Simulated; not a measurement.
## MgHClO (model structure): convergence and level of theory in optics

How far do the settings move the optical read-outs of MgHClO (model structure)? The cell was made here by substitution or stacking, whether or not such a phase is known.

Main program and level: unnamed code; DFT, PBE, plane-wave PAW, default files, scalar-relativistic, independent-particle optical response without local fields.

## 1. Starting point

The cell holds 4 atoms: 1 Cl, 1 Mg, 1 O and 1 H. Its edges and angles: a = 3.636 Å, b = 3.636 Å, c = 30.635 Å, α = 90.0°, β = 90.0°, γ = 60.0°. All Cd replaced by Mg in a single layer of CdHClO. Vacuum lies along c. The height across the vacuum is the one that the program set for its solve, not the one typed.

## 2. Relaxation

Spectra hang on bond lengths, so the cell is first brought to its minimum.

This step: DFT, PBE, plane-wave PAW, default files, scalar-relativistic, relaxation.

File input.yaml:

```yaml
crystal:
  lattice:
    - [3.63595172, 0.0, 0.0]
    - [1.81797586, 3.14882656, 0.0]
    - [0.0, 0.0, 19.44460935]
  atoms:
    - { symbol: Cl, position: [0.33333333, 0.33333333, 0.41212232] }
    - { symbol: Mg, position: [0.0, 0.0, 0.49804774] }
    - { symbol: O, position: [0.66666667, 0.66666667, 0.54048063] }
    - { symbol: H, position: [0.66666667, 0.66666667, 0.58787768] }
  periodic: [true, true, false]
kpoints:
  mp_grid: { grid: [8, 8, 1] }
scf:
  occupations: { method: fermi_dirac, width: 0.05 }
hamiltonian:
  xc: pbe
  pseudopotentials: { kind: paw }
output:
  forces: true
  stress: true
relax:
  f_tol: 0.02
  max_steps: 50
  cell: {}
```

Launch:

```
dft run input.yaml --threads 4 --pin off --max-ram 8192MiB --backend cpu --events-out ev --progress --plain --runs-dir out
```

Numbers of over 12 decimals in the logs are rounded to 6 here.

The program printed:

```text
[...]
cell:  # Å, volume = 309.8263 Å³
    - [3.417314, -8.091206946996596e-18, 0]
    - [1.708657, 2.959481, 0]
    - [0, 0, 30.634989]
  atoms:
    - { symbol: Cl, position: [0.333333, 0.333333, 0.263640] }
    - { symbol: Mg, position: [4.666030891341369e-17, 1.1275702593849246e-16, 0.311604] }
    - { symbol: O, position: [0.666667, 0.666667, 0.343518] }
    - { symbol: H, position: [0.666667, 0.666667, 0.375131] }
[key lines of the parts left out:]
SCF converged after 7 iterations
Free energy (F): -3590.987320 eV
Fermi energy:    -4.515600 eV
P = ½ c Tr σ = -0.0164 N/m
```

Wall time 14 s (4 threads of Arm Neoverse V2, shared host); peak memory 0.52 GiB.

With the open boundary the program solves in a cell lengthened to 30.6 Å along the normal; volumes below are of that cell.

The steps of the relaxation:

| step | energy less that of the first step (eV) | largest force component (eV/Å) | volume (Å³) |
| --- | --- | --- | --- |
| 1 | 0.0000 | 2.9408 | 350.74 |
| 2 | -0.3695 | 1.0470 | 330.79 |
| 3 | -0.4429 | 0.3338 | 323.92 |
| 4 | -0.4662 | 0.2643 | 314.38 |
| 5 | -0.4710 | 0.0979 | 310.50 |
| 6 | -0.4710 | 0.0178 | 310.99 |
| 7* | -0.4643 | 0.0137 | 310.99 |
| 8 | -0.4649 | 0.0047 | 309.83 |
| 9* | -0.4645 | 0.0046 | 309.83 |

Relaxation steps marked * repeat the geometry before them on a plane-wave basis chosen anew for their cell, so energy and pressure can jump there.

Forces are held to the 6 operations that the run works with; a distortion that breaks them can't arise in this run.

| cell as run | before | after | change |
| --- | --- | --- | --- |
| a (Å) | 3.636 | 3.417 | -6.0 % |
| b (Å) | 3.636 | 3.417 | -6.0 % |

The atoms that moved most (Å, along periodic axes as changes of fractional coordinates times the final cell, across vacuum about the mean position):

| atom | dx | dy | dz | length |
| --- | --- | --- | --- | --- |
| Mg2 | 0.000 | 0.000 | -0.138 | 0.138 |
| Cl1 | 0.000 | 0.000 | 0.063 | 0.063 |
| H4 | 0.000 | 0.000 | 0.061 | 0.061 |
| O3 | 0.000 | 0.000 | 0.014 | 0.014 |

The relaxation ends with a largest force component of 0.0046 eV/Å.

## 3. Spectrum

The spectrum is a sum over vertical transitions between filled and empty bands at the fixed density, so many empty bands are needed.

This step: DFT, PBE, plane-wave PAW, default files, scalar-relativistic, independent-particle optical response without local fields.

File input.yaml:

```yaml
crystal:
  lattice:
    - [3.4173143825, 0.0, 0.0]
    - [1.7086571912, 2.959481068, 0.0]
    - [0.0, 0.0, 30.6349886327]
  atoms:
    - { symbol: Cl, position: [0.3333333333, 0.3333333333, 0.2636396766] }
    - { symbol: Mg, position: [0.0, 0.0, 0.311603802] }
    - { symbol: O, position: [0.6666666667, 0.6666666667, 0.3435177995] }
    - { symbol: H, position: [0.6666666667, 0.6666666667, 0.3751314104] }
  periodic: [true, true, false]
kpoints:
  mp_grid: { grid: [9, 9, 1] }
scf:
  occupations: { method: fixed }
hamiltonian:
  xc: pbe
  pseudopotentials: { kind: paw }
output:
  optics:
    e_range: [0, 12]
    de: 0.05
    sigma: 0.1
    nscf_kmesh: { grid: [18, 18, 1] }
    bands: { spectra_wanted_up_to: 12 }
```

The program printed:

```text
[...]
Crystal: 4 atoms, lattice volume = 309.826 Å³
Basis set: ecut = 420 eV, 6079 PW (Γ)
Bands: 16, of which v1, the nominal top of the filled ones, is band 12 counted from 1 (11 counted from 0)
[...]
k-points: 12 of 81 (time reversal used)
[...]
SCF 1 converged in 10 iterations: F = -3590.987330 eV  dr2 = 4.24e-12
[...]
SCF converged after 10 iterations
Free energy (F): -3590.987330 eV
[...]
Fermi energy:    -5.710816 eV
[...]
(head of the table of spectra)
# eps_inf(xx yy zz) = 1.367283 1.367283 1.361872
# eps_inf_bands = all
# eps_inf_summed_bands(xx yy zz) = 1.344868 1.344868 1.342384
# eps_inf_completed(xx yy zz) = 1.367283 1.367283 1.361872
# k_sum = mesh_cells
# eps2_relative_error = 0.0007
# eps_inf_relative_error = 0.0058
# f_sum_n_eff(xx yy zz) = 9.645883 9.645883 10.610761 of n_electrons = 24.000000
# f_sum_n_eff_momentum_only(xx yy zz) = 11.541366 11.541366 12.594076
# n_bands = 46
# n_bands_set_by = photon_energy
# valid_up_to_ev = 16.998998
# evaluated_top_ev = 94.500000
# all_electron_strengths = true
# band_completion = completed
# lanczos_steps = 8
# wanted_up_to_ev = 12.000000
# change_inside_cells = 0.0007 (estimated)
```

The job ended after 51 s (4 threads; peak memory 1.2 GiB).

Numbers from this step:

```
static polarisability along x                         : 0.8954 Å
onset (0.5 % absorbance, or the direct gap if higher) : 4.072 eV
strongest absorbance peak                             : 11.47 eV
peak absorbance                                       : 16.21 %
least direct gap on the mesh                          : 2.342 eV
bands summed                                          : 46
spectra valid up to                                   : 17.00 eV
program's estimate of the k-sum error in Im epsilon   : 0.07 %
electrons in the f-sum                                : 9.646
```

The absorbance of the free sheet, E ∥ x or y has structure finer than the step of the table below, so its rows give means over 0.5 eV, whole bins alone (the curve runs from 0 to 12 eV). Peaks (eV: height): 9.35: 13.4, 9.90: 12.7, 10.80: 11.6, 11.45: 16.2.

Table of absorbance of the free sheet, E ∥ x or y by photon energy; means over each step:

| photon energy (eV) | absorbance of the free sheet, E ∥ x or y (%) |
| --- | --- |
| 2.0 | 0.00132 |
| 2.5 | 0.119 |
| 3.0 | 0.0925 |
| 3.5 | 0.0761 |
| 4.0 | 0.382 |
| 4.5 | 0.772 |
| 5.0 | 0.662 |
| 5.5 | 0.671 |
| 6.0 | 0.830 |
| 6.5 | 1.19 |
| 7.0 | 1.53 |
| 7.5 | 2.39 |
| 8.0 | 3.53 |
| 8.5 | 8.66 |
| 9.0 | 10.8 |
| 9.5 | 11.7 |
| 10.0 | 11.6 |
| 10.5 | 9.26 |
| 11.0 | 10.0 |
| 11.5 | 14.5 |

## 4. Spin-orbit coupling

Does spin-orbit coupling matter here? It needs spinor wave functions, so it costs several times more.

This step: DFT, PBE, plane-wave PAW, default files, with spin-orbit coupling, independent-particle optical response without local fields.

input.yaml, as its differences from that of step 3:

```diff
@@ -17,3 +17,6 @@
   xc: pbe
-  pseudopotentials: { kind: paw }
+  pseudopotentials: { kind: paw_fr }
+magnetization:
+  noncollinear: true
+  spin_orbit: true
 output:
```

The program printed:

```text
[...]
Crystal: 4 atoms, lattice volume = 309.826 Å³
Basis set: ecut = 420 eV, 6079 PW (Γ)
Bands: 32, of which v1, the nominal top of the filled ones, is band 24 counted from 1 (23 counted from 0)
[...]
k-points: 12 of 81 (time reversal used)
[...]
SCF 1 converged in 12 iterations: F = -3591.038718 eV  dr2 = 1.66e-12
[...]
SCF converged after 12 iterations
Magnetization: |M| = 0.0000 μB,  M = (+0.0000, +0.0000, +0.0000) μB
[...]
Free energy (F): -3591.038718 eV
[...]
Fermi energy:    -5.665727 eV
[...]
(head of the table of spectra)
# eps_inf(xx yy zz) = 1.367253 1.367253 1.361936
# eps_inf_bands = all
# eps_inf_summed_bands(xx yy zz) = 1.344034 1.344034 1.341560
# eps_inf_completed(xx yy zz) = 1.367253 1.367253 1.361936
# k_sum = mesh_cells
# eps2_relative_error = 0.0007
# eps_inf_relative_error = 0.0060
# f_sum_n_eff(xx yy zz) = 9.549765 9.549765 10.515965 of n_electrons = 24.000000
# f_sum_n_eff_momentum_only(xx yy zz) = 11.438827 11.438827 12.498591
# n_bands = 90
# n_bands_set_by = photon_energy
# valid_up_to_ev = 16.810641
# evaluated_top_ev = 94.450000
# all_electron_strengths = true
# band_completion = completed
# lanczos_steps = 8
# wanted_up_to_ev = 12.000000
# change_inside_cells = 0.0007 (estimated)
```

It took 4.8 min on 4 threads; peak memory 2.3 GiB; 18 min of CPU time.

This step gave:

| Quantity | Value |
| --- | --- |
| static polarisability along x | 0.8953 Å |
| onset (0.5 % absorbance, or the direct gap if higher) | 4.073 eV |
| strongest absorbance peak | 11.46 eV |
| peak absorbance | 16.28 % |
| least direct gap on the mesh | 2.297 eV |
| bands summed | 90 |
| spectra valid up to | 16.81 eV |
| electrons in the f-sum | 9.550 |

The absorbance of the free sheet has structure finer than the step of the table below, so its rows give means over 0.5 eV, whole bins alone (the curve runs from 0 to 12 eV). Peaks (eV: height): base run 9.35: 13.4, 9.90: 12.7, 10.80: 11.6, 11.45: 16.2; spin-orbit coupling 9.35: 13.3, 9.90: 12.6, 10.80: 11.6, 11.45: 16.3.

The runs together. Table of absorbance of the free sheet by photon energy; means over each step:

| photon energy (eV) | base run (%) | spin-orbit coupling (%) |
| --- | --- | --- |
| 1.5 | 0 | 0 |
| 2.0 | 0.00132 | 0.00216 |
| 2.5 | 0.119 | 0.118 |
| 3.0 | 0.0925 | 0.0928 |
| 3.5 | 0.0761 | 0.0768 |
| 4.0 | 0.382 | 0.381 |
| 4.5 | 0.772 | 0.773 |
| 5.0 | 0.662 | 0.662 |
| 5.5 | 0.671 | 0.673 |
| 6.0 | 0.830 | 0.828 |
| 6.5 | 1.19 | 1.19 |
| 7.0 | 1.53 | 1.53 |
| 7.5 | 2.39 | 2.39 |
| 8.0 | 3.53 | 3.54 |
| 8.5 | 8.66 | 8.68 |
| 9.0 | 10.8 | 10.8 |
| 9.5 | 11.7 | 11.7 |
| 10.0 | 11.6 | 11.6 |
| 10.5 | 9.26 | 9.29 |
| 11.0 | 10.0 | 10.0 |
| 11.5 | 14.5 | 14.4 |

The static polarisability stays at 0.895 Å, the least direct gap goes from 2.34 to 2.30 eV and the onset stays at 4.07 eV, at 5.7 times the base run's time.

## 5. Biaxial strain, x -4.0 %, y -4.0 %

How does the response follow a deformation of the cell?

This step: DFT, PBE, plane-wave PAW, default files, scalar-relativistic, independent-particle optical response without local fields.

input.yaml, the sections that differ from step 4:

```yaml
crystal:
  lattice:
    - [3.2806218072, 0.0, 0.0]
    - [1.6403109036, 2.8411018252, 0.0]
    - [0.0, 0.0, 30.6349886327]
  atoms:
    - { symbol: Cl, position: [0.3333333333, 0.3333333333, 0.2636396766] }
    - { symbol: Mg, position: [0.0, 0.0, 0.311603802] }
    - { symbol: O, position: [0.6666666667, 0.6666666667, 0.3435177995] }
    - { symbol: H, position: [0.6666666667, 0.6666666667, 0.3751314104] }
  periodic: [true, true, false]
hamiltonian:
  xc: pbe
  pseudopotentials: { kind: paw }
# kpoints, scf, output: as in step 4
# magnetization: removed
```

The program printed:

```text
[...]
Crystal: 4 atoms, lattice volume = 285.536 Å³
Basis set: ecut = 420 eV, 5707 PW (Γ)
Bands: 16, of which v1, the nominal top of the filled ones, is band 12 counted from 1 (11 counted from 0)
[...]
k-points: 12 of 81 (time reversal used)
[...]
SCF 1 converged in 10 iterations: F = -3590.897508 eV  dr2 = 4.38e-12
[...]
SCF converged after 10 iterations
Free energy (F): -3590.897508 eV
[...]
Fermi energy:    -5.266719 eV
[...]
(head of the table of spectra)
# eps_inf(xx yy zz) = 1.379379 1.379379 1.383627
# eps_inf_bands = all
# eps_inf_summed_bands(xx yy zz) = 1.356710 1.356710 1.363586
# eps_inf_completed(xx yy zz) = 1.379379 1.379379 1.383627
# k_sum = mesh_cells
# eps2_relative_error = 0.0008
# eps_inf_relative_error = 0.0069
# f_sum_n_eff(xx yy zz) = 9.795399 9.795399 10.713173 of n_electrons = 24.000000
# f_sum_n_eff_momentum_only(xx yy zz) = 11.714870 11.714870 12.748443
# n_bands = 45
# n_bands_set_by = photon_energy
# valid_up_to_ev = 17.382059
# evaluated_top_ev = 94.850000
# all_electron_strengths = true
# band_completion = completed
# lanczos_steps = 7
# wanted_up_to_ev = 12.000000
# change_inside_cells = 0.0005 (estimated)
```

It took 46 s on 4 threads; peak memory 1.1 GiB.

Numbers from this step:

```
static polarisability along x                         : 0.9249 Å
onset (0.5 % absorbance, or the direct gap if higher) : 4.016 eV
strongest absorbance peak                             : 11.71 eV
peak absorbance                                       : 15.85 %
least direct gap on the mesh                          : 1.832 eV
bands summed                                          : 45
spectra valid up to                                   : 17.38 eV
program's estimate of the k-sum error in Im epsilon   : 0.08 %
electrons in the f-sum                                : 9.795
```

The atoms keep their fractional positions in the strained cell; they aren't relaxed.

The absorbance of the free sheet has structure finer than the step of the table below, so its rows give means over 0.25 eV, whole bins alone (the curve runs from 0 to 12 eV). Peaks (eV: height): base run 9.350: 13.4, 9.900: 12.7, 10.800: 11.6, 11.450: 16.2; biaxial strain, x -4.0 %, y -4.0 % 8.850: 12.8, 9.400: 15.9, 10.800: 12.1, 11.700: 15.8.

The runs together. The absorbance of the free sheet by photon energy; means over each step:

| photon energy (eV) | base run (%) | biaxial strain, x -4.0 %, y -4.0 % (%) |
| --- | --- | --- |
| 1.50 | 0 | 4.4e-5 |
| 1.75 | 0 | 0.0315 |
| 2.00 | 3.7e-5 | 0.109 |
| 2.25 | 0.0355 | 0.0820 |
| 2.50 | 0.143 | 0.0639 |
| 2.75 | 0.115 | 0.0550 |
| 3.00 | 0.0912 | 0.0521 |
| 3.25 | 0.0786 | 0.0648 |
| 3.50 | 0.0730 | 0.0655 |
| 3.75 | 0.0909 | 0.0674 |
| 4.00 | 0.302 | 0.433 |
| 4.25 | 0.823 | 0.722 |
| 4.50 | 0.756 | 0.620 |
| 4.75 | 0.738 | 0.548 |
| 5.00 | 0.659 | 0.496 |
| 5.25 | 0.599 | 0.503 |
| 5.50 | 0.672 | 0.648 |
| 5.75 | 0.795 | 0.614 |
| 6.00 | 0.830 | 0.592 |
| 6.25 | 0.918 | 0.764 |
| 6.50 | 1.26 | 0.980 |
| 6.75 | 1.24 | 1.05 |
| 7.00 | 1.61 | 1.04 |
| 7.25 | 1.64 | 1.15 |
| 7.50 | 2.55 | 1.44 |
| 7.75 | 2.80 | 1.84 |
| 8.00 | 3.47 | 2.35 |
| 8.25 | 5.52 | 2.95 |
| 8.50 | 8.81 | 5.07 |
| 8.75 | 10.6 | 10.9 |
| 9.00 | 10.3 | 11.2 |
| 9.25 | 12.4 | 12.6 |
| 9.50 | 11.6 | 14.4 |
| 9.75 | 11.0 | 12.7 |
| 10.00 | 11.8 | 13.4 |
| 10.25 | 10.2 | 12.7 |
| 10.50 | 8.66 | 10.2 |
| 10.75 | 10.8 | 11.4 |
| 11.00 | 9.49 | 9.81 |
| 11.25 | 11.5 | 9.90 |
| 11.50 | 15.6 | 12.7 |
| 11.75 | 12.1 | 15.4 |

The static polarisability goes from 0.895 to 0.925 Å, the least direct gap goes from 2.34 to 1.83 eV and the onset goes from 4.07 to 4.02 eV, at about the same cost.

## 6. Runs side by side

Times are for 4 threads of Arm Neoverse V2, shared host. Results by setting:

| no. | run | least direct gap on the mesh (eV) | static polarisability along x (Å) | onset (0.5 % absorbance, or the direct gap if higher) (eV) | time | memory (GiB) |
| --- | --- | --- | --- | --- | --- | --- |
| 1 | spectrum | 2.342 | 0.8954 | 4.072 | 51 s | 1.2 |
| 2 | spin-orbit coupling | 2.297 | 0.8953 | 4.073 | 4.8 min | 2.3 |
| 3 | biaxial strain, x -4.0 %, y -4.0 % | 1.832 | 0.9249 | 4.016 | 46 s | 1.1 |

## 7. What came out

```yaml
static_polarisability_along_x: 0.895 Å
onset_0p5_absorbance_or_the_direct_gap_if_higher: 4.07 eV
strongest_absorbance_peak: 11.5 eV
peak_absorbance: 16.2 %
```

In words: The static polarisability moves most in “biaxial strain, x -4.0 %, y -4.0 %” (+3 %). It changes by under 1 % in “spin-orbit coupling”. The absorbance passes 0.5 % only at 4.07 eV, 1.73 eV above the least direct gap: the lowest transitions are weak or forbidden for this polarisation, or few states take part. Across the runs of step 6 the least direct gap on the mesh runs from 1.83 eV (biaxial strain, x -4.0 %, y -4.0 %) to 2.34 eV (spectrum), while the wall time spans a factor of 6.2. Excitons and phonon-assisted transitions are missing, and so are local fields; PBE gaps are as a rule too small, which pulls the onset down and the polarisability up. In the base run ε includes the program's bounded estimate of what the bands above those summed add. In the base run the cell is 30.6 Å high, and the in-plane polarisability is (ε − 1) times that height over 4π; a run in another cell uses its own height. Besides steps told in other documents, this task had 1 step that ran out of time; those not told in a step above aren't shown.

[Logs are printed without paths, hosts, clocks, repeated set-up lines and the standing remarks that a program may print on its own settings, such as how far it seeks lower states.]

[Hosts, paths, dates, database ids (printed as entryN), source tags and the programs' standing remarks are cut or masked in the printed files.]
